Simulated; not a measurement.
# N_i (6-fold void) in AlN (F-43m), charge −3, part 2 of 2

Wanted: the geometry of N_i (6-fold void) at charge −3 in AlN (F-43m), and the states that it brings. We take a cell of 54 host atoms with 1 N put in.

Plane-wave PAW DFT, r2SCAN; relaxation and single points of a defect supercell at fixed charge in a uniform background.

So far: Starting point; Relaxing the atoms, r2SCAN.

## (3) Levels and charges at this geometry

Level of this step: plane-wave PAW DFT, r2SCAN; single point of a charged defect supercell on the structure relaxed with r2SCAN.

Defect states can disperse in a cell of this size, so the energy is taken again at a 2×2×2 shifted mesh, on the relaxed structure. This run also reports how far each state near the gap is spread, and the spin density at the nuclei.

The sampling is now a 2×2×2 shifted mesh.

Input file qm3_M2.point/input.yaml:

```yaml
crystal:
  checkpoint: "../qm3_M2.relax.run"
  host: checkpoint
total_charge: -3
basis:
  ecutwfc: 500
  xc_grid: 2
hamiltonian:
  xc: r2scan
kpoints:
  mp_grid: { grid: [2, 2, 2], shift: [0.5, 0.5, 0.5] }
magnetization:
  spin_polarized: true
  initial_magnetization: 2
  spin_locking: { lock_magnetization: hard }
scf:
  occupations: { method: fermi_dirac, width: 0.01 }
  max_iter: 100
output:
  forces: true
  eigenvalues: true
  charged_corrections:
    epsilon: 4.64
    static_epsilon: 8.52
    defect_position: [0.875, 0.208333, 0.208333]
  eigenstates: { localisation: true }
  populations: true
  efg: {}
checkpoint:
  read: "../qm3_M2.relax.run"
  write: "../qm3_M2.point.run"
  compress: false
  write_wavefunctions: false
  write_every: 100000
```

The run is started by

```bash
$ dft run input.yaml --threads 4 --pin off --max-ram 7536MiB --backend cpu --events-out ev --progress --plain --runs-dir out
```

Numbers of over 12 decimals in the logs are rounded to 6 here.

The program printed:

```text
[...]
crystal.checkpoint: the structure is that of <dir>, a `relax` run, at its step 15: its result, under r2scan at a charge of -3 e; 55 atoms read, 0 with a starting moment; crystal.structure_sha256 for this input is
[...]
Crystal: 55 atoms, lattice volume = 563.217 Å³
Basis set: ecut = 500 eV, 14331 PW (Γ), exchange–correlation on 144×144×144 points (8 copies of the dense FFT grid, shifted against one another)
Bands: 168, of which v1, the nominal top of the filled ones, is band 112 counted from 1 (111 counted from 0)
Symmetry: 1 space group operations
[...]
k-points: 4 of 8 (time reversal used)
[...]
Stability of the state it starts from, as read at its close in the collinear treatment: not read, because the mixer in use, unlike msr1, does not test its closes by its own steps (another_mixer); its run was given moments
Starting moments: Σ|m| = 2 μB on 55 of 55 sites; this step starts from the density that it was given
[...]
SCF iter  10: F=-25416.002809 eV  HF=-25416.002809 eV  |F-HF|=4.87e-10  |Δ(HF+E_count)|=   7.25e-8  Δρ=1.41e-6 (↑1.41e-6 ↓1.39e-6)  dr2=3.09e-8  dr2_τ=4.22e-10  dr2_m=1.18e-9  M=2.000 μB ∫|m|=2.163 μB  ethr=4.46e-11  ⟨swp⟩=12.9  Hψ=6870  notcnv=0
SCF 1 converged in 10 iterations: F = -25416.002809 eV  dr2 = 3.09e-8
[...]
this state was not tested for a lower state beside it, because the mixer in use, unlike msr1, does not test its closes by its own steps (another_mixer; see scf.mixing.algorithm and scf.lower_state_search)
SCF converged after 10 iterations
Magnetization: 2.0000 μB (113.0000 up, 111.0000 down)
Absolute magnetization: 2.1690 μB (∫|ρ↑−ρ↓|, with the PAW one-centre terms)
[...]
Per-site moments (μB) at R_I (Å): [(0.000748593, 0.747759), (0.000773006, 0.747759), (0.00209616, 0.740079), [... 52 left out ...]
Free energy (F): -25416.002809 eV
[...]
Internal energy: -25416.002809 eV  (E = F + TS)
E sigma→0 (E₀):  -25416.002809 eV
Fermi energy:    10.481401 (↑ 11.156574, ↓ 9.537113) eV
[...]
--- Forces (eV/Å), atoms counted from 1 ---
  atom   1  Al     0.07839002     0.01314557     0.01241463
  atom   2  N     -0.10548101    -0.04713443    -0.06504610
  atom   3  Al     0.07349187     0.00070754     0.04113663
  [... 3 atoms left out ...]
  atom   7  Al     0.06178459     0.05561473    -0.03202258
  [... 1 atom left out ...]
  atom   9  Al     0.03041059     0.03424936    -0.00938405
  [... 28 atoms left out ...]
  atom  38  N     -0.06594156    -0.06754643    -0.07036387
  atom  39  Al     0.03105920     0.03108041     0.08747920
  atom  40  N     -0.06131715    -0.05900888    -0.13919894
  [... 3 atoms left out ...]
  atom  44  N     -0.04577398    -0.09488279    -0.06572198
  atom  45  Al    -0.00133336     0.06578960     0.04522445
  [... 9 atoms left out ...]
  atom  55  N     -0.04544846    -0.05126602     0.05675538
  max |Σ_I F_I| component: 3.67e-2 eV/Å
--- PAW observables at the nuclei: V_zz in 10²¹ V/m², potentials from the cell's mean, atoms counted from 1 ---
  [... 2 lines on atoms farther from the defect left out ...]
  atom   2  N  V_zz =    -2.608275   η = 0.2333   by run symmetry: allowed
            electrostatic potential = -517.651894 V   contact ρ = 1409.694267 e/Å³   contact ρ_s (e/Å³): all electrons +0.014640, valence +0.014507
  atom   3  Al V_zz =    -4.203558   η = 0.3609   by run symmetry: allowed
[...]
atom   7  Al V_zz =    -3.336716   η = 0.4734   by run symmetry: allowed
[...]
atom   9  Al V_zz =    -3.287013   η = 0.3665   by run symmetry: allowed
[...]
atom  38  N  V_zz =    -0.399383   η = 0.9399   by run symmetry: allowed
[...]
atom  39  Al V_zz =    -1.016558   η = 0.2863   by run symmetry: allowed
[...]
atom  40  N  V_zz =    +1.158738   η = 0.4563   by run symmetry: allowed
[...]
atom  44  N  V_zz =    -2.604179   η = 0.2356   by run symmetry: allowed
[...]
atom  45  Al V_zz =    -4.196580   η = 0.3570   by run symmetry: allowed
[...]
atom  55  N  V_zz =    +9.752370   η = 0.0240   by run symmetry: allowed
[...]
--- Charged-cell corrections in eV (Makov–Payne, q = -3.000 e, ε = 4.640 of the electrons, 8.520 with the ions) ---
[...]
E_corr1          = +4.884205  (monopole, q²α_M/2εL)
  F Makov-Payne    = n/a  (the rows are of the electrons' constant alone; dft place-levels tells what screens the charge)
[...]
--- Band table (eV; the first three rows and the last of 8) ---
[...]
[... further k-points left out ...]
--- Löwdin populations: 55 sites ---
  site symbol       q [e]    m [muB]
     0     Al      1.9183     0.0065
     1      N      6.0776     0.0051
     2     Al      1.8934    -0.0096
  [... 3 atoms left out ...]
     6     Al      1.8972    -0.0039
  [... 1 atom left out ...]
     8     Al      1.8861    -0.0041
  [... 28 atoms left out ...]
    37      N      6.0687     0.0040
    38     Al      1.9159     0.0119
    39      N      5.9860     0.2415
  [... 3 atoms left out ...]
    43      N      6.0776     0.0051
    44     Al      1.8935    -0.0096
  [... 9 atoms left out ...]
    54      N      6.0182     0.6022
  spilling = 0.009458 (of n_electrons = 224.000000)
```

The job ended after 1.8 min (4 threads of Arm Neoverse V1, shared host; peak memory 3 GiB; 7 min of CPU time).

Reading the cycles: dr2 is the Hartree energy of the density residual (eV), the measure of convergence; HF is the Harris–Foulkes estimate of the energy, which meets the free energy F at convergence.

Under r2SCAN at a 2×2×2 shifted mesh the largest force component on this structure is 0.27 eV/Å, so it isn't at rest in these settings.

States next to the filling edge at the first k-point, on the run's own zero (eigenstates.tsv). The participation number counts the atoms that a state is spread over, of 55; bands count from 0.

```
spin  band  energy (eV)  occupation  participation  largest share on  share
down   105        6.730        1.00           11.7                N4   0.17
down   106        6.838        1.00           10.2               N40   0.21
down   107        7.035        1.00           12.8               N40   0.13
down   108        7.041        1.00           11.9               N44   0.17
down   109        8.557        1.00            4.9               N55   0.41
down   110        8.595        1.00            5.7               N55   0.37
down   111       10.303        0.00            4.3               N55   0.43
down   112       11.827        0.00           41.1              Al19   0.05
down   113       12.071        0.00           50.4               Al7   0.03
down   114       12.100        0.00           49.9              Al11   0.03
down   115       12.165        0.00           51.5              Al37   0.03
  up   107        6.986        1.00           10.8                N2   0.17
  up   108        6.998        1.00           12.6               N44   0.15
  up   109        8.338        1.00            5.2               N55   0.40
  up   110        8.414        1.00            6.1               N55   0.35
  up   111        8.606        1.00            4.8               N55   0.37
  up   112       10.659        1.00           16.1              Al19   0.11
  up   113       11.972        0.00           49.5              Al15   0.03
  up   114       12.013        0.00           45.6              Al35   0.04
  up   115       12.040        0.00           49.7              Al11   0.03
  up   116       12.642        0.00           45.8              Al35   0.05
  up   117       12.695        0.00           46.9              Al11   0.04
```

Under r2SCAN at the first k-point of a 2×2×2 shifted mesh, the highest filled state is spin up, spread over 16 of 55 atoms, and the lowest empty one, 0.36 eV below it, is spin down, spread over 4 of 55 atoms.

Valence electrons by atom (Löwdin), nearest atoms first, with the excess over far atoms of the same element, which can also hold differences between inequivalent host sites (the log counts sites from 0):

```
atom  distance from the centre (Å)  electrons  excess
 N55                          0.88      6.018  -0.073
 Al7                          1.67      1.897  -0.011
 Al3                          1.78      1.893  -0.015
Al45                          1.78      1.893  -0.015
 N40                          1.94      5.986  -0.105
  N2                          2.07      6.078  -0.013
 N44                          2.07      6.078  -0.013
 Al9                          2.70      1.886  -0.022
```

The largest moments in the atoms' spheres: N55 0.43, N40 0.18, N8 0.11, N24 0.02, N54 0.02, N20 0.02 μB.

Isotropic hyperfine couplings from the contact spin densities (Fermi contact term with core polarisation, no dipolar part), the largest:

```
atom  isotope  distance from the centre (Å)  contact spin density (e/Å³)  A (MHz)
 N40      14N                          1.94                         1.13     27.1
  N8      14N                          2.89                        0.844     20.2
 N55      14N                          0.88                        0.503     12.0
 N24      14N                          4.69                        0.480     11.5
 N54      14N                          4.69                        0.479     11.5
 N32      14N                          4.72                        0.445     10.7
Al19     27Al                          3.72                        0.111      9.6
Al49     27Al                          3.72                        0.111      9.6
 Al3     27Al                          1.78                       -0.106     -9.1
Al45     27Al                          1.78                       -0.106     -9.1
```

From the caveats of place-levels on the r2SCAN run of this state at a 2×2×2 shifted mesh, each cut to its opening words:

- charge −3 (2 μB): it parts from the run at its places by a charge that spreads by about 1.9 Å along one vector (1.3 Å or more is wide), by its potential at epsilon 4.64, taken [...]
- charge −3 (2 μB): its alignment with the host at atomic sites is doubtful: the mean over the far sites moves by +0.1051 eV from their farther parts to their nearer, more than [...]
- charge −3 (2 μB): the host's ions (past the first shell or, of a walk that freed a part, those that it held) aren't shown at rest: they stand up to 0.248 Å off their sites, 0.82 [...]
- charge −3 (2 μB): its displacements don't fall off away from the defect: farther atoms stand 0.025 Å off the host's places
- charge −3 (2 μB): its moments are held at its close (magnetization.spin_locking), by a field of 0.178 eV a Bohr magneton, and its energy and levels are of the state that this [...]
- charge −3 (2 μB): flagged: stability check not made

## (4) Outcome

| Property | Result |
| --- | --- |
| charge | −3 |
| total moment | 2.00 μB, locked in the input |
| energy over the lowest state of this charge, uncorrected | 1.67 eV |
| energy gained in the first finished relaxation of this state as set up | 8.15 eV, from the start as set up |
| largest displacement from the places given at the start | 0.88 Å |
| neighbours of N55 | Al 1.79, Al 1.79, Al 1.81, Al 1.82, N 2.23, N 2.33 Å |
| highest filled state at the first k-point | spin up, spread over 16 of 55 atoms |
| lowest empty state at the first k-point | 0.36 eV below it, spin down, spread over 4 of 55 atoms |

At charge −3 the cell relaxes by 8.15 eV from its start (a figure that depends in part on that start) in its first finished relaxation; after the last one (r2SCAN) atoms stand up to 0.88 Å from the places given at the start; at the first k-point the highest filled state is spread over 16 of 55 atoms and the lowest empty one lies 0.36 eV below it. place-levels (r2SCAN) holds charge −3 at 0 μB (lowest) and 2 μB (1.44 eV over the lowest), and puts (−2/−3) at 4.34 eV (no change of the lowest state) above the valence top, with a gap of 3.93 eV. Another run of this charge, with another spin or start, lies 1.67 eV lower under r2SCAN at a 2×2×2 shifted mesh, so this is not the ground state. The energy fell by 8.155 eV from the randomly displaced start; against the sites as typed, N55 ends farthest off, by 0.88 Å, once the mean shift is taken out. N55 ends 0.88 Å from where it was put, so the defect's name tells the start alone. What this leaves open: r2SCAN makes the gap too small and tends to spread out bound carriers; force components of up to 0.27 eV/Å remain in a run at the final settings.

[Logs are printed without paths, hosts, clocks, repeated set-up lines and the standing remarks that a program may print on its own settings, such as how far it seeks lower states.]

[Hosts, paths, dates, database ids (printed as entryN), source tags and the programs' standing remarks are cut or masked in the printed files.]

[A defect's name tells the site on which it was built; relaxed atoms can leave that site.]

[For some hosts the program warned that the k-mesh of the response run may be too coarse for force constants and the static dielectric constant; such warnings are not shown here.]
